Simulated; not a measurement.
# Al_C-Si_C in C (Fd-3m), charge +1

Aim: the structure, spin and electronic states of Al_C-Si_C in C (Fd-3m) with charge +1. The model is a cell of 128 host atoms with 2 C taken out and 1 Al and 1 Si put in.

Calculated with an electronic-structure code; plane-wave PAW DFT, PBEsol; relaxation and single points of a defect supercell at fixed charge in a uniform background.

### Step 1. Set-up

The cell holds 128 atoms: 126 C, 1 Si and 1 Al. Cell: a = 10.052 Å, b = 10.052 Å, c = 10.052 Å, α = 60.0°, β = 60.0°, γ = 60.0°. It derives from C (space group Fd-3m). Nearest the centre at fractional (0.406, 0.531, 0.531): Si54 at 0.77 Å, Al85 at 0.77 Å, C55 at 1.94 Å, C53 at 1.94 Å, C84 at 1.94 Å, C86 at 1.94 Å, C78 at 1.94 Å, C61 at 1.94 Å. The cell carries charge +1.

Known beforehand: the electronic dielectric constant, 5.87, and the static one, 5.87, from a response run on this crystal (DFPT, PBEsol) at that run's own cell.

The cell's shortest repeat is 10.1 Å.

### Step 2. Geometry, PBEsol

Random displacements of about 0.05 Å break the site symmetry at the start, so that the relaxation can reach a distorted minimum if there is one. Forces are taken at one point at (¼, ¼, ¼). The cell holds 1 electron fewer than the neutral one, with a uniform background that keeps it neutral on the whole.

The input, qp1.relax/input.yaml:

```yaml
crystal:
  lattice:
    - [0.0, 7.10752372, 7.10752372]
    - [7.10752372, 0.0, 7.10752372]
    - [7.10752372, 7.10752372, 0.0]
  atoms:
    - { symbol: C, position: [0.0, 0.0, 0.0] }
    - { symbol: C, position: [0.0625, 0.0625, 0.0625] }
[... 19 atom lines left out ...]
    - { symbol: C, position: [0.0625, 0.5625, 0.5625] }
    - { symbol: C, position: [0.0, 0.5, 0.75] }
    - { symbol: C, position: [0.0625, 0.5625, 0.8125] }
[... 4 atom lines left out ...]
    - { symbol: C, position: [0.0, 0.75, 0.5] }
    - { symbol: C, position: [0.0625, 0.8125, 0.5625] }
    - { symbol: C, position: [0.0, 0.75, 0.75] }
[... 3 atom lines left out ...]
    - { symbol: C, position: [0.25, 0.0, 0.25] }
[... 1 atom line left out ...]
    - { symbol: C, position: [0.25, 0.0, 0.5] }
[... 3 atom lines left out ...]
    - { symbol: C, position: [0.25, 0.25, 0.0] }
[... 4 atom lines left out ...]
    - { symbol: C, position: [0.3125, 0.3125, 0.5625] }
    - { symbol: C, position: [0.25, 0.25, 0.75] }
    - { symbol: C, position: [0.3125, 0.3125, 0.8125] }
    - { symbol: C, position: [0.25, 0.5, 0.0] }
[... 2 atom lines left out ...]
    - { symbol: C, position: [0.3125, 0.5625, 0.3125] }
    - { symbol: C, position: [0.25, 0.5, 0.5] }
    - { symbol: Si, position: [0.3125, 0.5625, 0.5625] }
    - { symbol: C, position: [0.25, 0.5, 0.75] }
    - { symbol: C, position: [0.3125, 0.5625, 0.8125] }
[... 2 atom lines left out ...]
    - { symbol: C, position: [0.25, 0.75, 0.25] }
    - { symbol: C, position: [0.3125, 0.8125, 0.3125] }
    - { symbol: C, position: [0.25, 0.75, 0.5] }
    - { symbol: C, position: [0.3125, 0.8125, 0.5625] }
    - { symbol: C, position: [0.25, 0.75, 0.75] }
[... 8 atom lines left out ...]
    - { symbol: C, position: [0.5625, 0.0625, 0.8125] }
[... 3 atom lines left out ...]
    - { symbol: C, position: [0.5625, 0.3125, 0.3125] }
    - { symbol: C, position: [0.5, 0.25, 0.5] }
    - { symbol: C, position: [0.5625, 0.3125, 0.5625] }
    - { symbol: C, position: [0.5, 0.25, 0.75] }
    - { symbol: C, position: [0.5625, 0.3125, 0.8125] }
[... 2 atom lines left out ...]
    - { symbol: C, position: [0.5, 0.5, 0.25] }
    - { symbol: C, position: [0.5625, 0.5625, 0.3125] }
    - { symbol: Al, position: [0.5, 0.5, 0.5] }
    - { symbol: C, position: [0.5625, 0.5625, 0.5625] }
    - { symbol: C, position: [0.5, 0.5, 0.75] }
    - { symbol: C, position: [0.5625, 0.5625, 0.8125] }
[... 2 atom lines left out ...]
    - { symbol: C, position: [0.5, 0.75, 0.25] }
    - { symbol: C, position: [0.5625, 0.8125, 0.3125] }
    - { symbol: C, position: [0.5, 0.75, 0.5] }
    - { symbol: C, position: [0.5625, 0.8125, 0.5625] }
[... 13 atom lines left out ...]
    - { symbol: C, position: [0.8125, 0.3125, 0.3125] }
    - { symbol: C, position: [0.75, 0.25, 0.5] }
    - { symbol: C, position: [0.8125, 0.3125, 0.5625] }
[... 4 atom lines left out ...]
    - { symbol: C, position: [0.75, 0.5, 0.25] }
    - { symbol: C, position: [0.8125, 0.5625, 0.3125] }
    - { symbol: C, position: [0.75, 0.5, 0.5] }
[... 10 atom lines left out ...]
    - { symbol: C, position: [0.8125, 0.8125, 0.8125] }
  host:
    repeats: [4, 4, 4]
    atoms:
      - { symbol: C, position: [0.0, 0.0, 0.0] }
      - { symbol: C, position: [0.25, 0.25, 0.25] }
total_charge: 1
basis:
  ecutwfc: 420
  xc_grid: 2
hamiltonian:
  xc: pbesol
  pseudopotentials: { kind: paw, paw: { folder: soft_1 }, xc_functional: pbe }
kpoints:
  mp_grid: { grid: [1, 1, 1], shift: [0.25, 0.25, 0.25] }
scf:
  occupations: { method: fixed }
  max_iter: 60
output:
  forces: true
  charged_corrections:
    epsilon: 5.87
    static_epsilon: 5.87
    defect_position: [0.40625, 0.53125, 0.53125]
relax:
  f_tol: 0.02
  max_steps: 80
  random_displacement: { amplitude: 0.05, seed: 2722 }
checkpoint:
  write: "../qp1.relax.run"
  compress: false
  write_wavefunctions: true
  write_every: 100000
```

The run is started by

```console
$ dft run input.yaml --threads 4 --pin off --max-ram 7536MiB --backend cpu --events-out ev --progress --plain --runs-dir out
```

Numbers of over 12 decimals in the logs are rounded to 6 here.

What it wrote:

```text
[... repeated set-up lines and file paths are left out, and long positions are rounded to six places ...]
Engine: dft, aarch64-unknown-linux-gnu
Pseudopotentials: kind: paw
Pseudopotential: C, paw, valence charge 4, recommended cutoff 420 eV (normal), soft_1/C.paw
Pseudopotential: Si, paw, valence charge 4, recommended cutoff 420 eV (normal), soft_1/Si.paw
Pseudopotential: Al, paw, valence charge 3, recommended cutoff 420 eV (normal), soft_1/Al.paw
Functional definition: PBEsol
  exchange = pbesol_x
  correlation = pbesol_c
Crystal: 128 atoms, lattice volume = 718.100 Å³
Basis set: ecut = 420 eV, 14163 PW (Γ), exchange–correlation on 144×144×144 points (8 copies of the dense FFT grid, shifted against one another)
Bands: 383, of which v1, the nominal top of the filled ones, is band 255 counted from 1 (254 counted from 0)
Symmetry: 1 space group operations
k-points: 1
Non-local potential: C, projectors of the file, l = 0: 2, l = 1: 2, l = 2: 1
Non-local potential: Si, projectors of the file, l = 0: 2, l = 1: 2, l = 2: 1
Non-local potential: Al, projectors of the file, l = 0: 2, l = 1: 2, l = 2: 1
PAW form: soft (Blöchl's): semilocal exchange-correlation on the pseudo side does not see the compensation charge
PAW frozen core: C, regenerated for the run's functional, and the local potential with it (the file was generated under x = pbe(κ = 0.804, μ = 0.219515), c = pbe(β = 0.066725))
PAW frozen core: Si, regenerated for the run's functional, and the local potential with it (the file was generated under x = pbe(κ = 0.804, μ = 0.219515), c = pbe(β = 0.066725))
PAW frozen core: Al, regenerated for the run's functional, and the local potential with it (the file was generated under x = pbe(κ = 0.804, μ = 0.219515), c = pbe(β = 0.066725))
PAW one-centre angular grid: C, 110 points (default); XC on 64 Gauss nodes
PAW one-centre angular grid: Si, 110 points (default); XC on 64 Gauss nodes
PAW one-centre angular grid: Al, 110 points (default); XC on 64 Gauss nodes
Initial density: superposition of atomic densities (chi_scale 0.1, normalization cell, long waves kept (reshape's long-wave potential 0.28 eV rms))
Initial wavefunctions: pseudopotential atomic-orbital guess
Functional: x = pbesol(κ = 0.804, μ = 0.123457), c = pbesol(β = 0.046)
SCF iter   1: F=—  HF=-32248.248458 eV  |F-HF|=—  |Δ(HF+E_count)|=         —  Δρ=1.49e-1  dr2=1.49e2  ethr=3.10e-3  ⟨swp⟩=5.0  Hψ=1305  notcnv=0  defer=126
preconditioner: auto → Resta (q_TF=auto, 2.577 Å⁻¹)  ε∞=4.4  [insulator: Δε(μ)=0.124 eV  Ē_g=17.067 eV  n_scr=180 (ndim 8)  ℏωp=31.3 eV  f_vac=0.000  ε∞_Penn≈4.4]
SCF iter   2: F=—  HF=-32210.589056 eV  |F-HF|=—  |Δ(HF+E_count)|=    3.77e1  Δρ=7.90e-2  dr2=3.27e1  ethr=3.10e-3  ⟨swp⟩=4.0  Hψ=659  notcnv=0  defer=125
SCF iter   3: F=—  HF=-32199.255088 eV  |F-HF|=—  |Δ(HF+E_count)|=    1.13e1  Δρ=2.37e-2  dr2=9.11e0  ethr=3.10e-3  ⟨swp⟩=3.0  Hψ=525  notcnv=0  defer=126
SCF iter   4: F=—  HF=-32198.126521 eV  |F-HF|=—  |Δ(HF+E_count)|=    1.13e0  Δρ=6.39e-3  dr2=3.81e-1  ethr=1.79e-3  ⟨swp⟩=3.0  Hψ=405  notcnv=0  defer=126
SCF iter   5: F=—  HF=-32198.133901 eV  |F-HF|=—  |Δ(HF+E_count)|=   7.38e-3  Δρ=2.35e-3  dr2=2.61e-2  ethr=7.48e-5  ⟨swp⟩=4.0  Hψ=393  notcnv=0  defer=126
SCF iter   6: F=—  HF=-32198.144345 eV  |F-HF|=—  |Δ(HF+E_count)|=   1.04e-2  Δρ=5.38e-4  dr2=2.05e-3  ethr=5.12e-6  ⟨swp⟩=3.0  Hψ=466  notcnv=0  defer=126
SCF iter   7: F=—  HF=-32198.143848 eV  |F-HF|=—  |Δ(HF+E_count)|=   4.97e-4  Δρ=1.74e-4  dr2=3.57e-4  ethr=4.03e-7  ⟨swp⟩=3.0  Hψ=639  notcnv=0  defer=126
SCF iter   8: F=—  HF=-32198.143816 eV  |F-HF|=—  |Δ(HF+E_count)|=   3.18e-5  Δρ=4.07e-5  dr2=1.46e-5  ethr=7.00e-8  ⟨swp⟩=2.0  Hψ=367  notcnv=0  defer=126
SCF iter   9: F=-32198.143816 eV  HF=-32198.143816 eV  |F-HF|=1.40e-7  |Δ(HF+E_count)|=   4.56e-7  Δρ=9.90e-6  dr2=5.10e-7  ethr=1.96e-9  ⟨swp⟩=4.0  Hψ=1045  notcnv=0
SCF 1 converged in 9 iterations: F = -32198.143816 eV  dr2 = 5.10e-7
  greatest PAW one-centre occupation: 0.859 electrons in one spin orbital (limit 2), on the Si atom at site 53 (counted from 0), in its partial waves of l = 0
relax step   1: F+E_penalty+E_count = -32198.14381633 eV  Δ(F+E_penalty+E_count) = +0.000e0 eV  max|allowed force component| = 1.359e1 eV/Å  Δτ_max = 0.0000 Å  (9 SCF iters, dr2 threshold 1.00e-5 eV, accepted)
[... the SCF cycles and remarks between the steps are left out from here to the last step ...]
relax step   2: F+E_penalty+E_count = -32216.59824474 eV  Δ(F+E_penalty+E_count) = -1.845e1 eV  max|allowed force component| = 6.949e0 eV/Å  Δτ_max = 0.1637 Å  (6 SCF iters, dr2 threshold 1.00e-4 eV, accepted)
relax step   3: F+E_penalty+E_count = -32222.47515537 eV  Δ(F+E_penalty+E_count) = -5.877e0 eV  max|allowed force component| = 1.825e0 eV/Å  Δτ_max = 0.2000 Å  (5 SCF iters, dr2 threshold 1.00e-4 eV, accepted)
relax step   4: F+E_penalty+E_count = -32223.06679311 eV  Δ(F+E_penalty+E_count) = -5.916e-1 eV  max|allowed force component| = 9.920e-1 eV/Å  Δτ_max = 0.2000 Å  (5 SCF iters, dr2 threshold 1.00e-4 eV, accepted)
relax step   5: F+E_penalty+E_count = -32223.50702963 eV  Δ(F+E_penalty+E_count) = -4.402e-1 eV  max|allowed force component| = 1.424e0 eV/Å  Δτ_max = 0.1926 Å  (5 SCF iters, dr2 threshold 6.78e-5 eV, accepted)
relax step   6: F+E_penalty+E_count = -32223.92247139 eV  Δ(F+E_penalty+E_count) = -4.154e-1 eV  max|allowed force component| = 1.678e0 eV/Å  Δτ_max = 0.1924 Å  (5 SCF iters, dr2 threshold 1.00e-4 eV, accepted)
relax step   7: F+E_penalty+E_count = -32224.34900658 eV  Δ(F+E_penalty+E_count) = -4.265e-1 eV  max|allowed force component| = 3.260e-1 eV/Å  Δτ_max = 0.2000 Å  (5 SCF iters, dr2 threshold 1.00e-4 eV, accepted)
relax step   8: F+E_penalty+E_count = -32224.30376847 eV  Δ(F+E_penalty+E_count) = +4.524e-2 eV  max|allowed force component| = 6.623e-1 eV/Å  Δτ_max = 0.0512 Å  (5 SCF iters, dr2 threshold 6.64e-6 eV, rejected (line search))
relax step   9: F+E_penalty+E_count = -32224.36339855 eV  Δ(F+E_penalty+E_count) = -1.439e-2 eV  max|allowed force component| = 1.316e-1 eV/Å  Δτ_max = 0.0251 Å  (6 SCF iters, accepted)
relax step  10: F+E_penalty+E_count = -32224.36338758 eV  Δ(F+E_penalty+E_count) = +1.096e-5 eV  max|allowed force component| = 9.350e-2 eV/Å  Δτ_max = 0.0093 Å  (4 SCF iters, dr2 threshold 1.08e-6 eV, rejected (line search))
relax step  11: F+E_penalty+E_count = -32224.36490492 eV  Δ(F+E_penalty+E_count) = -1.506e-3 eV  max|allowed force component| = 2.968e-2 eV/Å  Δτ_max = 0.0038 Å  (5 SCF iters, accepted)
SCF iter   1: F=—  HF=-32224.365719 eV  |F-HF|=—  |Δ(HF+E_count)|=         —  Δρ=1.08e-4  dr2=6.74e-5  ethr=8.49e-8  ⟨swp⟩=4.0  Hψ=723  notcnv=0  defer=126
SCF iter   2: F=—  HF=-32224.364979 eV  |F-HF|=—  |Δ(HF+E_count)|=   7.40e-4  Δρ=4.88e-5  dr2=1.04e-5  ethr=1.32e-8  ⟨swp⟩=2.0  Hψ=437  notcnv=0  defer=124
SCF iter   3: F=—  HF=-32224.364976 eV  |F-HF|=—  |Δ(HF+E_count)|=   3.38e-6  Δρ=9.93e-6  dr2=4.59e-7  ethr=2.03e-9  ⟨swp⟩=2.0  Hψ=401  notcnv=0  defer=124
SCF iter   4: F=-32224.364975 eV  HF=-32224.364975 eV  |F-HF|=1.10e-8  |Δ(HF+E_count)|=   1.00e-7  Δρ=2.08e-6  dr2=2.58e-8  ethr=1.96e-11  ⟨swp⟩=4.0  Hψ=946  notcnv=0
SCF 12 converged in 4 iterations: F = -32224.364975 eV  dr2 = 2.58e-8
relax step  12: F+E_penalty+E_count = -32224.36497548 eV  Δ(F+E_penalty+E_count) = -7.057e-5 eV  max|allowed force component| = 1.820e-2 eV/Å  Δτ_max = 0.0009 Å  (4 SCF iters, accepted)
NSCF: frozen V_eff on 1 k-points
the band table was solved once a step of the walk had ended and its energy, with any forces and stress, was formed, with the checks that follow a solve (1775 applications of the Hamiltonian). They found nothing against the state; [...]
SCF converged after 4 iterations
Free energy (F): -32224.364975 eV
Harris-Foulkes:  -32224.364975 eV  (|F-HF|=1.10e-8)
Internal energy: -32224.364975 eV  (E = F + TS)
E sigma→0 (E₀):  -32224.364975 eV
Fermi energy:    13.870674 eV
--- Per-component energies (eV) ---
  E_band       = 2381.270155
  E_kinetic    = 11467.240476
  E_local      = -7034.289784  (includes V_loc(G=0)·N_el)
  E_nonlocal   = 2934.544456
  E_hartree    = 1754.748854
  E_xc         = -6083.821316
  E_vxc        = -7499.086121  (∫ρ·V_xc dr)
  E_paw        = -13067.303441  (= ΣΔE_a)
  E_vpaw       = -996.638700  (= ΣTr[D̂ρ^β])
  E_aug_tail   = 0.002586  (compensation charges beyond the density's cutoff)
  E_ewald      = -22198.196167
  E_core_change = 2.709361  (= ΣΔE_core)
  E_smearing   = -0.000000  (= −TS)
  E_closure    = -0.000000  (closes the sum)
  E_deformation_potential = 22.164412  (in the stress; not in F)
  Σ components = -32224.364975   (vs F -32224.364975, Δ=0.00e0)
--- Forces (eV/Å), atoms counted from 1 ---
  atom   1  C      0.00000500    -0.00032985    -0.00017211
  atom   2  C     -0.00052082     0.00022165     0.00042828
  [... 50 atoms left out ...]
  atom  53  C      0.00040962     0.00190479     0.00050993
  atom  54  Si    -0.00003284     0.00042959    -0.00326109
  atom  55  C     -0.00284808    -0.00045030     0.00096522
  [... 5 atoms left out ...]
  atom  61  C     -0.00334909     0.00299119    -0.00102551
  [... 16 atoms left out ...]
  atom  78  C      0.00460547    -0.00607767     0.01046114
  [... 5 atoms left out ...]
  atom  84  C     -0.00245121    -0.01296432    -0.00288120
  atom  85  Al    -0.00840412     0.01120178    -0.01820230
  atom  86  C      0.00980983     0.00299407    -0.00095551
  atom  87  C      0.00310743     0.00330805    -0.00026694
  [... 5 atoms left out ...]
  atom  93  C      0.00308171     0.00043187     0.00282497
  [... 35 atoms left out ...]
  max |Σ_I F_I| component: 4.83e-5 eV/Å
--- Charged-cell corrections in eV (Makov–Payne, q = +1.000 e, ε = 5.870) ---
  F (periodic)     = -32224.364975  (uncorrected; the corrections below are reported, never added to it)
  E_corr1          = +0.395605  (monopole, q²α_M/2εL)
  F Makov-Payne    = -32223.969371  (F + E_corr1; no measured alignment; for a localised charge, not one spread in a band: unchecked)
  no potential alignment in this run, which stands beside a crystal: run the host's input off dft write-host-input, and read the two finished runs by dft place-levels (neither reads a slab, a wire or a sheet, whose cell leaves a vacuum)
--- Band table (eV) ---
  k-point 0: bands = ["-7.9384", "-7.0956", "-6.5849", "-6.5464", [... 375 left out ...] "24.5680", "24.5860", "24.6008", "24.6484"]
--- Relaxed structure (12 steps of the walk, 10 accepted, 0 SCFs on fresh bases) ---
  F+E_penalty+E_count = -32224.36497548 eV   max|allowed force component| = 1.820e-2 eV/Å
  atoms:
    - { symbol: C, position: [-0.001719, 0.000948, 0.000570] }
    - { symbol: C, position: [0.060900, 0.063366, 0.062991] }
    [... 50 atoms left out ...]
    - { symbol: C, position: [0.250617, 0.492314, 0.491935] }
    - { symbol: Si, position: [0.350992, 0.549903, 0.549515] }
    - { symbol: C, position: [0.251536, 0.491996, 0.765112] }
    [... 5 atoms left out ...]
    - { symbol: C, position: [0.251530, 0.765497, 0.491616] }
    [... 16 atoms left out ...]
    - { symbol: C, position: [0.550467, 0.291301, 0.579200] }
    [... 5 atoms left out ...]
    - { symbol: C, position: [0.550471, 0.579568, 0.290954] }
    - { symbol: Al, position: [0.620712, 0.460243, 0.459805] }
    - { symbol: C, position: [0.552432, 0.579412, 0.579016] }
    - { symbol: C, position: [0.496893, 0.502717, 0.758318] }
    [... 5 atoms left out ...]
    - { symbol: C, position: [0.496891, 0.758707, 0.502334] }
    [... 35 atoms left out ...]
```

It took 2.4 min on 4 threads of Arm Neoverse V2, shared host; peak memory 1.9 GiB; 9 min of CPU time.

The steps of the relaxation:

| step | energy less that of the first step (eV) | largest force component (eV/Å) |
| --- | --- | --- |
| 1 | 0.0000 | 13.5937 |
| 2 | -18.4544 | 6.9489 |
| 3 | -24.3313 | 1.8246 |
| 4 | -24.9230 | 0.9920 |
| 5 | -25.3632 | 1.4244 |
| 6 | -25.7787 | 1.6779 |
| 7 | -26.2052 | 0.3260 |
| 8 | -26.1600 | 0.6623 |
| 9 | -26.2196 | 0.1316 |
| 10 | -26.2196 | 0.0935 |
| 11 | -26.2211 | 0.0297 |
| 12 | -26.2212 | 0.0182 |

Relaxation steps 8, 10 were tried and not accepted.

The atoms that moved most (Å, from the sites as typed, ahead of the random displacement, the mean shift of all atoms taken out):

| atom | dx | dy | dz | length |
| --- | --- | --- | --- | --- |
| Al85 | -0.573 | 0.573 | 0.574 | 0.993 |
| Si54 | -0.187 | 0.182 | 0.182 | 0.318 |
| C78 | -0.037 | 0.034 | -0.238 | 0.243 |
| C84 | -0.037 | -0.238 | 0.034 | 0.243 |
| C86 | 0.233 | 0.047 | 0.047 | 0.242 |
| C53 | -0.117 | -0.052 | -0.052 | 0.138 |
| C61 | 0.046 | -0.048 | 0.119 | 0.136 |
| C55 | 0.046 | 0.119 | -0.048 | 0.136 |

The largest force component ends at 0.0182 eV/Å, within the tolerance of 0.02 eV/Å. The energy fell by 26.22 eV, counted from the randomly displaced start.

The atoms nearest to the centre after the run:

| atom | distance (Å) |
| --- | --- |
| Si54 | 0.454 |
| Al85 | 1.760 |
| C55 | 2.032 |
| C61 | 2.035 |
| C53 | 2.035 |
| C78 | 2.047 |
| C84 | 2.050 |
| C86 | 2.067 |

(Continued in part 2 of 2.)

[Logs are printed without paths, hosts, clocks, repeated set-up lines and the standing remarks that a program may print on its own settings, such as how far it seeks lower states.]

[Hosts, paths, dates, database ids (printed as entryN), source tags and the programs' standing remarks are cut or masked in the printed files.]

[A defect's name tells the site on which it was built; relaxed atoms can leave that site.]

[For some hosts the program warned that the k-mesh of the response run may be too coarse for force constants and the static dielectric constant; such warnings are not shown here.]
